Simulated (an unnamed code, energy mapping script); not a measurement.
**CrI2 monolayer: J from the energies of magnetic orders (strain in the xy plane -4 %)**

Aim: the exchange couplings of CrI2 monolayer from the energies of a few collinear orders, and the ordering temperature that they give.

Main program and level: unnamed code; LDA with U = 2.45 eV on Cr d, ortho-atomic projectors; plane waves, U on orthogonalised atomic orbitals unless named otherwise, collinear spin, no spin–orbit coupling.

## 1. The structure

The cell holds 3 atoms: 1 Cr and 2 I. Its edges and angles: a = 4.226 Å, b = 3.789 Å, c = 18.266 Å, α = 90.0°, β = 90.0°, γ = 116.6°. It derives from CrI2. one layer cut from the bulk crystal, unrelaxed, 15 A of vacuum. Vacuum lies along c.

The cell comes from a database of computed structures, and need not be the one that the compound takes in experiment.

This cell differs from the given one by: strain in the xy plane -4 %. Atoms follow the cell and are not relaxed.

The U corrects the self-interaction that lets semilocal functionals spread d and f electrons too far. Its value here is typed, not computed.

## 2. One set of occupation matrices for all orders

A corrected shell can settle in several orbital fillings. One parallel run, with an occupation width a fifth wider than the orders use, therefore is to supply the occupation matrices. All orders start from them.

Input file input.yaml:

```yaml
crystal:
  lattice:
    - [4.2264450461, 5.57e-08, 0.0]
    - [-1.6984943261, 3.3870787574, 0.0]
    - [0.0, 0.0, 18.26583]
  atoms:
    - { symbol: Cr, position: [0.0, 0.0, 0.5], spin: 3.0 }
    - { symbol: I, position: [0.250276, 0.625138, 0.410603] }
    - { symbol: I, position: [0.749724, 0.374862, 0.589397] }
magnetization:
  spin_polarized: true
kpoints:
  mp_grid: { grid: [8, 8, 1] }
hamiltonian:
  xc: lda
  hubbard:
    sites: [{ species: Cr, l: d, u_eff: 2.45 }]
    projectors: ortho-atomic
scf:
  occupations: { method: fermi_dirac, width: 0.036 }
output:
  eigenvalues: true
```

The run is started by

```bash
$ dft run input.yaml --threads 4 --pin off --max-ram 8192MiB --backend cpu --events-out ev --progress --plain --runs-dir out
```

Numbers of over 12 decimals in the logs are rounded to 6 here.

What it wrote:

```text
Engine: dft, aarch64-unknown-linux-gnu
Pseudopotentials: kind: paw
Pseudopotential: Cr, paw, valence charge 14, recommended cutoff 420 eV (normal), Cr.paw
Pseudopotential: I, paw, valence charge 17, recommended cutoff 420 eV (normal), I.paw
Functional definition: SPW92
  exchange = slater_x
  correlation = pw_c
Crystal: 3 atoms, lattice volume = 261.481 Å³
Basis set: ecut = 420 eV, 5075 PW (Γ)
Bands: 31, of which v1, the nominal top of the filled ones, is band 24 counted from 1 (23 counted from 0)
Symmetry: 4 space group operations
Space group: C2/m (ITA 12), of the structure as read, at distance tolerance 6.4e-5 Å
Magnetic group: BNS 12.58 (UNI 65), of the structure as read, at distance tolerance 6.4e-5 Å
k-points: 21 of 64
Non-local potential: Cr, projectors of the file, l = 0: 3, l = 1: 2, l = 2: 3, l = 3: 1
Non-local potential: I, projectors of the file, l = 0: 2, l = 1: 2, l = 2: 2, l = 3: 2
PAW form: soft (Blöchl's): semilocal exchange-correlation on the pseudo side does not see the compensation charge
PAW frozen core: Cr, regenerated for the run's functional, and the local potential with it (the file was generated under x = pbe(κ = 0.804, μ = 0.219515), c = pbe(β = 0.066725))
PAW frozen core: I, regenerated for the run's functional, and the local potential with it (the file was generated under x = pbe(κ = 0.804, μ = 0.219515), c = pbe(β = 0.066725))
PAW one-centre angular grid: Cr, 590 points (default); XC on 64 Gauss nodes
PAW one-centre angular grid: I, 590 points (default); XC on 64 Gauss nodes
Initial density: superposition of atomic densities (neutral atoms: chi_scale 0, normalization atom)
Starting moments: Σ|m| = 3 μB on 1 of 3 sites
Initial wavefunctions: pseudopotential atomic-orbital guess
Functional: x = slater, c = lda
SCF iter   1: F=—  HF=-18033.629590 eV  |F-HF|=—  |Δ(HF+E_count)|=         —  Δρ=2.02e-2 (↑1.67e-2 ↓2.02e-2)  dr2=2.25e0  dr2_m=3.51e-1  M=4.000 μB ∫|m|=4.135 μB  β_m=1.00  ethr=3.10e-3  ⟨swp⟩=11.2  Hψ=7373  notcnv=0
preconditioner: auto → Resta (q_TF=auto, 2.057 Å⁻¹)  ε∞=2.3  [insulator: Δε(μ)=0.169 eV  Ē_g=8.976 eV  σ=0.036 eV  W_gap=0.79  n_scr=44 (ndim 8)  ℏωp=10.3 eV  f_vac=0.624  D(μ)=0.28/eV (n_scr^D=2)  ε∞_Penn≈2.3  vacuum switching on, ρ_ref=5.8e-3 e/Å³]
spin=Collinear: Resta preconditioning applied to the charge; magnetization (m = ρ↑ − ρ↓) channel mixes plain (no charge-response kernel on spin).
SCF iter   2: F=—  HF=-18033.675110 eV  |F-HF|=—  |Δ(HF+E_count)|=   4.55e-2  Δρ=7.29e-3 (↑7.29e-3 ↓7.26e-3)  dr2=2.06e-1  dr2_m=7.40e-2  M=4.000 μB ∫|m|=4.349 μB  β_m=1.00  ethr=3.10e-3  ⟨swp⟩=3.0  Hψ=2708  notcnv=0  defer=65
[...]
SCF iter   9: F=—  HF=-18033.968975 eV  |F-HF|=—  |Δ(HF+E_count)|=   1.31e-5  Δρ=6.22e-5 (↑6.22e-5 ↓1.18e-5)  dr2=1.08e-5  dr2_m=3.00e-6  M=4.000 μB ∫|m|=4.336 μB  β_m=0.86  ethr=1.32e-7  ⟨swp⟩=2.5  Hψ=1981  notcnv=0  defer=70
SCF iter  10: F=—  HF=-18033.968977 eV  |F-HF|=—  |Δ(HF+E_count)|=   1.83e-6  Δρ=1.78e-5 (↑1.78e-5 ↓2.78e-6)  dr2=7.95e-7  dr2_m=1.83e-7  M=4.000 μB ∫|m|=4.335 μB  β_m=0.84  ethr=2.26e-8  ⟨swp⟩=2.0  Hψ=1463  notcnv=0  defer=70
iter 11 did not close the SCF: its close was put off for the exchange–correlation potential of the local minority spin (scf_convergence_deferred on its scf_iter line)
SCF iter  11: F=-18033.968977 eV  HF=-18033.968977 eV  |F-HF|=1.90e-8  |Δ(HF+E_count)|=   1.30e-7  Δρ=2.42e-6 (↑2.42e-6 ↓8.51e-7)  dr2=2.05e-8  dr2_m=3.57e-9  M=4.000 μB ∫|m|=4.335 μB  β_m=0.82  ethr=2.08e-10  ⟨swp⟩=7.7  Hψ=5321  notcnv=0
SCF iter  12: F=-18033.968977 eV  HF=-18033.968977 eV  |F-HF|=2.91e-11  |Δ(HF+E_count)|=   2.03e-8  Δρ=1.21e-7 (↑1.08e-7 ↓1.21e-7)  dr2=6.42e-11  dr2_m=1.12e-11  M=4.000 μB ∫|m|=4.335 μB  ethr=4.28e-11  ⟨swp⟩=1.8  Hψ=4238  notcnv=0
SCF 1 converged in 12 iterations: F = -18033.968977 eV  dr2 = 6.42e-11
[...]
SCF converged after 12 iterations
Magnetization: 4.0000 μB (26.0000 up, 22.0000 down)
Absolute magnetization: 4.3359 μB (∫|ρ↑−ρ↓|, with the PAW one-centre terms)
Spin contamination: 0.0775 ħ² per cell (⟨S²⟩ above its minimum at these occupations)
Per-site moments (μB) at R_I (Å): [(3.635526, 1.102985), (-0.045279, 1.102985), (-0.045279, 1.102985)]
Free energy (F): -18033.968977 eV
Harris-Foulkes:  -18033.968977 eV  (|F-HF|=2.91e-11)
Internal energy: -18033.968976 eV  (E = F + TS)
E sigma→0 (E₀):  -18033.968976 eV
Entropy (-TS):   -0.000001 eV (-0.000 meV/atom)
Fermi energy:    -0.308467 eV
--- Per-component energies (eV) ---
  E_band       = -1412.808321
  E_kinetic    = 722.540057
  E_local      = -28744.678207  (includes V_loc(G=0)·N_el)
  E_nonlocal   = -80.448556
  E_hartree    = 14106.620071
  E_xc         = -390.586998
  E_vxc        = -431.773426  (∫ρ·V_xc dr)
  E_hubbard    = 0.789601  (on-site DFT+U / exact-exchange correction)
  E_vhub       = -4.350330  (the Hubbard potential's part of the band-sum identity)
  E_paw        = -10466.537327  (= ΣΔE_a)
  E_vpaw       = -1087.338488  (= ΣTr[D̂ρ^β])
  E_aug_tail   = 0.000478  (compensation charges beyond the density's cutoff)
  E_ewald      = 6816.404351
  E_core_change = 1.927555  (= ΣΔE_core)
  E_smearing   = -0.000001  (= −TS)
  E_closure    = -0.000000  (closes the sum)
  Σ components = -18033.968977   (vs F -18033.968977, Δ=0.00e0)
--- Band table (eV; the first three rows and the last of 42) ---
  k-point 0 ↑: bands = [... 20 lower, -2.7284, -2.7194, -2.4326, -1.8575, -1.7627, -0.6678, 0.8872, 2.8573, ... 3 higher]
  k-point 1 ↑: bands = [... 20 lower, -3.0111, -2.5795, -2.5332, -1.9437, -1.6713, -0.8714, 0.4172, 3.3637, ... 3 higher]
  k-point 2 ↑: bands = [... 20 lower, -3.3673, -2.7298, -2.6309, -2.1117, -1.6630, -1.0510, 0.1833, 3.5152, ... 3 higher]
  k-point 20 ↓: bands = [... 20 lower, -2.6700, -2.3191, 1.4225, 2.7062, 3.0427, 3.1246, 3.3957, 3.9627, ... 3 higher]
Occupation matrices written to <dir>
```

Elapsed: 8.3 s, on 4 threads of Arm Neoverse V2, shared host; peak memory 0.73 GiB.

The column dr2 measures how far the density is from self-consistency, as an energy; F and HF (Harris–Foulkes) agree once it is small.

Numbers from this step:

```yaml
final_state: ferromagnetic
electrons_in_the_corrected_shells: 4.840 e
largest_moment: 3.636 μB
```

## 3. Order 1: parallel, cell A of 6 atoms

Each cell gets its own parallel run on the same mesh, so that most of the mesh error cancels in the differences.

Input file input.yaml:

```yaml
crystal:
  lattice:
    - [4.2264450461, 5.57e-08, 0.0]
    - [-3.3969886522, 6.7741575149, 0.0]
    - [0.0, 0.0, 18.26583]
  atoms:
    - { symbol: Cr, position: [0.0, 0.0, 0.5], spin: 3.0 }
    - { symbol: Cr, position: [0.0, 0.5, 0.5], spin: 3.0 }
    - { symbol: I, position: [0.250276, 0.312569, 0.410603] }
    - { symbol: I, position: [0.250276, 0.812569, 0.410603] }
    - { symbol: I, position: [0.749724, 0.187431, 0.589397] }
    - { symbol: I, position: [0.749724, 0.687431, 0.589397] }
magnetization:
  spin_polarized: true
kpoints:
  mp_grid: { grid: [7, 4, 1] }
hamiltonian:
  xc: lda
  hubbard:
    sites:
      - { species: Cr, l: d, u_eff: 2.45 }
      - { site: 0, l: d, u_eff: 2.45, starting_ns: [{ spin: up, occupation_matrix: cr1_major }, { spin: down, occupation_matrix: cr1_minor }] }
      - { site: 1, l: d, u_eff: 2.45, starting_ns: [{ spin: up, occupation_matrix: cr1_major }, { spin: down, occupation_matrix: cr1_minor }] }
    projectors: ortho-atomic
    occupation_matrices:
      cr1_major:
        matrix:
          - [0.993, -0.002, -0.001, 0.0, 0.001]
          - [-0.002, 0.907, 0.161, -0.08, 0.066]
          - [-0.001, 0.161, 0.667, 0.167, -0.122]
          - [0.0, -0.08, 0.167, 0.909, 0.06]
          - [0.001, 0.066, -0.122, 0.06, 0.945]
      cr1_minor:
        matrix:
          - [0.044, 0.008, 0.004, 0.002, 0.002]
          - [0.008, 0.084, -0.044, 0.02, -0.031]
          - [0.004, -0.044, 0.149, -0.058, 0.036]
          - [0.002, 0.02, -0.058, 0.074, -0.011]
          - [0.002, -0.031, 0.036, -0.011, 0.068]
scf:
  occupations: { method: fermi_dirac, width: 0.03 }
output:
  eigenvalues: true
```

What it wrote:

```text
[...]
Crystal: 6 atoms, lattice volume = 522.962 Å³
Basis set: ecut = 420 eV, 10177 PW (Γ)
Bands: 62, of which v1, the nominal top of the filled ones, is band 48 counted from 1 (47 counted from 0)
Symmetry: 4 space group operations
[...]
k-points: 15 of 28
[...]
Starting moments: Σ|m| = 6 μB on 2 of 6 sites
[...]
SCF iter   1: F=—  HF=-36068.297177 eV  |F-HF|=—  |Δ(HF+E_count)|=         —  Δρ=2.05e-2 (↑1.86e-2 ↓2.05e-2)  dr2=5.37e0  dr2_m=7.22e-1  M=8.000 μB ∫|m|=8.158 μB  β_m=1.00  ethr=3.10e-3  ⟨swp⟩=12.0  Hψ=9633  notcnv=0  defer=10
[...]
SCF iter  14: F=-36067.937963 eV  HF=-36067.937963 eV  |F-HF|=2.62e-10  |Δ(HF+E_count)|=   5.76e-9  Δρ=1.08e-7 (↑1.08e-7 ↓4.86e-8)  dr2=2.22e-10  dr2_m=1.12e-11  M=8.000 μB ∫|m|=8.670 μB  ethr=1.96e-12  ⟨swp⟩=1.0  Hψ=5474  notcnv=0
SCF 1 converged in 14 iterations: F = -36067.937963 eV  dr2 = 2.22e-10
[...]
SCF converged after 14 iterations
an eigenvalue changed by more than its tolerance at an iteration that met the thresholds in force, so the SCF went on 3 times, its first undamped step at iteration 12: the last check found none over its tolerance
Magnetization: 8.0000 μB (52.0000 up, 44.0000 down)
Absolute magnetization: 8.6718 μB (∫|ρ↑−ρ↓|, with the PAW one-centre terms)
[...]
Per-site moments (μB) at R_I (Å): [(3.635529, 1.102985), (3.635529, 1.102985), (-0.045282, 1.102985), (-0.045282, 1.102985), (-0.045282, 1.102985), (-0.045282, 1.102985)]
Free energy (F): -36067.937963 eV
[...]
Internal energy: -36067.937963 eV  (E = F + TS)
E sigma→0 (E₀):  -36067.937963 eV
Entropy (-TS):   -0.000000 eV (-0.000 meV/atom)
Fermi energy:    -0.299543 eV
[...]
--- Specified on-site occupations, and those of the state reported ---
  electrons in the specified blocks: 9.6800 specified, 9.6809 found
  site 0 (l=d) ↓: largest change of an orbital's occupation 0.0010; electrons 0.4190 specified, 0.4199 found; spectral distance 0.0006
[...]
site 1 (l=d) ↑: largest change of an orbital's occupation 0.0008; electrons 4.4210 specified, 4.4205 found; spectral distance 0.0005
[...]
--- Band table (eV; the first three rows and the last of 30) ---
  k-point 0 ↑: bands = [... 44 lower, -2.7194, -2.6590, -2.4326, -2.3379, -1.8575, -1.7627, -0.7907, -0.6678, ... 10 higher]
  k-point 1 ↑: bands = [... 44 lower, -2.5796, -2.5332, -2.3746, -2.0710, -1.9437, -1.6713, -0.8715, -0.8714, ... 10 higher]
  k-point 2 ↑: bands = [... 44 lower, -2.6310, -2.6310, -2.1117, -2.1117, -1.6630, -1.6630, -1.0510, -1.0510, ... 10 higher]
  k-point 14 ↓: bands = [... 44 lower, 1.8171, 2.2818, 2.4395, 2.5839, 2.6683, 2.8449, 2.9329, 3.0430, ... 10 higher]
Occupation matrices written to <dir>
```

Wall time 28 s (4 threads); peak memory 1.5 GiB; 1.8 min of CPU time.

Spin moment in the sphere by atom:

```
atom  spin moment in the sphere (μB)
 Cr1                            3.64
 Cr2                            3.64
  I3                           -0.05
  I4                           -0.05
  I5                           -0.05
  I6                           -0.05
```

The run ends ferromagnetic.

## 4. Compensated +− start in cell A (6 atoms)

This order reverses 2 of the 2 neighbours at 3.79 Å, 2 of the 4 neighbours at 4.23 Å and 2 of the 4 neighbours at 6.83 Å, counted for an average magnetic atom.

Changes to input.yaml since step 3:

```diff
@@ -7,3 +7,3 @@
     - { symbol: Cr, position: [0.0, 0.0, 0.5], spin: 3.0 }
-    - { symbol: Cr, position: [0.0, 0.5, 0.5], spin: 3.0 }
+    - { symbol: Cr, position: [0.0, 0.5, 0.5], spin: -3.0 }
     - { symbol: I, position: [0.250276, 0.312569, 0.410603] }
@@ -22,3 +22,3 @@
       - { site: 0, l: d, u_eff: 2.45, starting_ns: [{ spin: up, occupation_matrix: cr1_major }, { spin: down, occupation_matrix: cr1_minor }] }
-      - { site: 1, l: d, u_eff: 2.45, starting_ns: [{ spin: up, occupation_matrix: cr1_major }, { spin: down, occupation_matrix: cr1_minor }] }
+      - { site: 1, l: d, u_eff: 2.45, starting_ns: [{ spin: up, occupation_matrix: cr1_minor }, { spin: down, occupation_matrix: cr1_major }] }
     projectors: ortho-atomic
```

What it wrote:

```text
[...]
Crystal: 6 atoms, lattice volume = 522.962 Å³
Basis set: ecut = 420 eV, 10177 PW (Γ)
Bands: 62, of which v1, the nominal top of the filled ones, is band 48 counted from 1 (47 counted from 0)
Symmetry: 2 space group operations
[...]
k-points: 15 of 28
[...]
Starting moments: Σ|m| = 6 μB on 2 of 6 sites
Starting magnetic order: antiferromagnet; a translation exchanges its spin sublattices: spin-degenerate at every k-point
[...]
SCF iter   1: F=—  HF=-36068.379552 eV  |F-HF|=—  |Δ(HF+E_count)|=         —  Δρ=1.95e-2 (↑1.95e-2 ↓1.95e-2)  dr2=5.57e0  dr2_m=6.83e-1  M=0.000 μB ∫|m|=7.934 μB  β_m=1.00  ethr=3.10e-3  ⟨swp⟩=9.3  Hψ=4520  notcnv=0  defer=28
[...]
SCF iter  12: F=-36067.960710 eV  HF=-36067.960710 eV  |F-HF|=2.84e-10  |Δ(HF+E_count)|=   3.27e-9  Δρ=2.29e-7 (↑2.29e-7 ↓2.29e-7)  dr2=4.80e-10  dr2_m=8.68e-11  M=0.000 μB ∫|m|=8.557 μB  ethr=9.68e-12  ⟨swp⟩=1.7  Hψ=2667  notcnv=0
SCF 1 converged in 12 iterations: F = -36067.960710 eV  dr2 = 4.80e-10
[...]
SCF converged after 12 iterations
Magnetization: 0.0000 μB (48.0000 up, 48.0000 down)
Absolute magnetization: 8.5558 μB (∫|ρ↑−ρ↓|, with the PAW one-centre terms)
[...]
Per-site moments (μB) at R_I (Å): [(3.612214, 1.102985), (-3.612214, 1.102985), (-0.011403, 1.102985), (0.011403, 1.102985), (0.011403, 1.102985), (-0.011403, 1.102985)]
Free energy (F): -36067.960710 eV
[...]
Internal energy: -36067.960710 eV  (E = F + TS)
E sigma→0 (E₀):  -36067.960710 eV
Fermi energy:    -0.446930 eV
[...]
--- Specified on-site occupations, and those of the state reported ---
  electrons in the specified blocks: 9.6800 specified, 9.6985 found
[...]
--- Band table (eV; the first three rows and the last of 30) ---
  k-point 0 ↑: bands = [... 44 lower, -1.8764, -1.8391, -1.7277, -1.0242, 0.7728, 2.0271, 2.1505, 2.6003, ... 10 higher]
  k-point 1 ↑: bands = [... 44 lower, -2.1977, -2.0101, -1.6539, -1.0264, 0.4363, 2.1350, 2.2850, 2.5960, ... 10 higher]
  k-point 2 ↑: bands = [... 44 lower, -2.3241, -2.0801, -1.6243, -1.0420, 0.1837, 2.1192, 2.3913, 2.4022, ... 10 higher]
  k-point 14 ↓: bands = [... 44 lower, -2.3606, -2.2319, -2.1025, -1.1733, 0.3865, 2.1484, 2.5104, 2.5516, ... 10 higher]
Occupation matrices written to <dir>
```

It took 11 s on 4 threads; peak memory 1.5 GiB.

Spin moment in the sphere by atom:

```
atom  spin moment in the sphere (μB)
 Cr1                            3.61
 Cr2                           -3.61
  I3                           -0.01
  I4                            0.01
  I5                            0.01
  I6                           -0.01
```

The run ends antiferromagnetic, 11.37 meV a magnetic atom below the parallel order of its cell.

## 5. Order 3: parallel, cell B of 6 atoms

A new cell needs its own zero of energy.

This run holds the same structure in another cell (a 4.226 → 8.453 Å, b 7.578 → 3.789 Å).

Input file input.yaml:

```yaml
crystal:
  lattice:
    - [8.4528900922, 1.114e-07, 0.0]
    - [-1.6984943261, 3.3870787574, 0.0]
    - [0.0, 0.0, 18.26583]
  atoms:
    - { symbol: Cr, position: [0.0, 0.0, 0.5], spin: 3.0 }
    - { symbol: Cr, position: [0.5, 0.0, 0.5], spin: 3.0 }
    - { symbol: I, position: [0.125138, 0.625138, 0.410603] }
    - { symbol: I, position: [0.625138, 0.625138, 0.410603] }
    - { symbol: I, position: [0.374862, 0.374862, 0.589397] }
    - { symbol: I, position: [0.874862, 0.374862, 0.589397] }
magnetization:
  spin_polarized: true
kpoints:
  mp_grid: { grid: [4, 8, 1] }
hamiltonian:
  xc: lda
  hubbard:
    sites:
      - { species: Cr, l: d, u_eff: 2.45 }
      - { site: 0, l: d, u_eff: 2.45, starting_ns: [{ spin: up, occupation_matrix: cr1_major }, { spin: down, occupation_matrix: cr1_minor }] }
      - { site: 1, l: d, u_eff: 2.45, starting_ns: [{ spin: up, occupation_matrix: cr1_major }, { spin: down, occupation_matrix: cr1_minor }] }
    projectors: ortho-atomic
    occupation_matrices:
      cr1_major:
        matrix:
          - [0.993, -0.002, -0.001, 0.0, 0.001]
          - [-0.002, 0.907, 0.161, -0.08, 0.066]
          - [-0.001, 0.161, 0.667, 0.167, -0.122]
          - [0.0, -0.08, 0.167, 0.909, 0.06]
          - [0.001, 0.066, -0.122, 0.06, 0.945]
      cr1_minor:
        matrix:
          - [0.044, 0.008, 0.004, 0.002, 0.002]
          - [0.008, 0.084, -0.044, 0.02, -0.031]
          - [0.004, -0.044, 0.149, -0.058, 0.036]
          - [0.002, 0.02, -0.058, 0.074, -0.011]
          - [0.002, -0.031, 0.036, -0.011, 0.068]
scf:
  occupations: { method: fermi_dirac, width: 0.03 }
output:
  eigenvalues: true
```

What it wrote:

```text
[...]
k-point 1 ↑: bands = [... 44 lower, -2.5332, -2.4576, -2.3033, -2.1770, -1.9437, -1.6713, -1.0028, -0.8714, ... 10 higher]
  k-point 2 ↑: bands = [... 44 lower, -2.6310, -2.3990, -2.2778, -2.1567, -2.1117, -1.6630, -1.1279, -1.0510, ... 10 higher]
  k-point 17 ↓: bands = [... 44 lower, 2.3542, 2.3542, 2.6461, 2.6461, 2.6977, 2.6977, 3.0138, 3.0138, ... 10 higher]
Occupation matrices written to <dir>
[key lines of the parts left out:]
SCF converged after 14 iterations
Magnetization: 8.0000 μB (52.0000 up, 44.0000 down)
Free energy (F): -36067.937953 eV
Fermi energy:    -0.301955 eV
```

It took 37 s on 4 threads; peak memory 1.6 GiB; 2.3 min of CPU time.

The run ends ferromagnetic. For each magnetic atom its energy differs from the parallel run of the first cell by 0.01 meV, an error that one common reference would have brought in.

(Continued in part 2 of 3.)

[Logs and program files are shortened in this print: banners, set-up blocks, solver, clock and traceback lines can be left out without a mark of their own.]

[Logs are printed without paths, hosts, clocks, repeated set-up lines and the standing remarks that a program may print on its own settings, such as how far it seeks lower states.]

[Hosts, paths, dates, database ids (printed as entryN), source tags and the programs' standing remarks are cut or masked in the printed files.]

[Where a cell is said to come from a database of computed structures, the database is the Materials Project.]
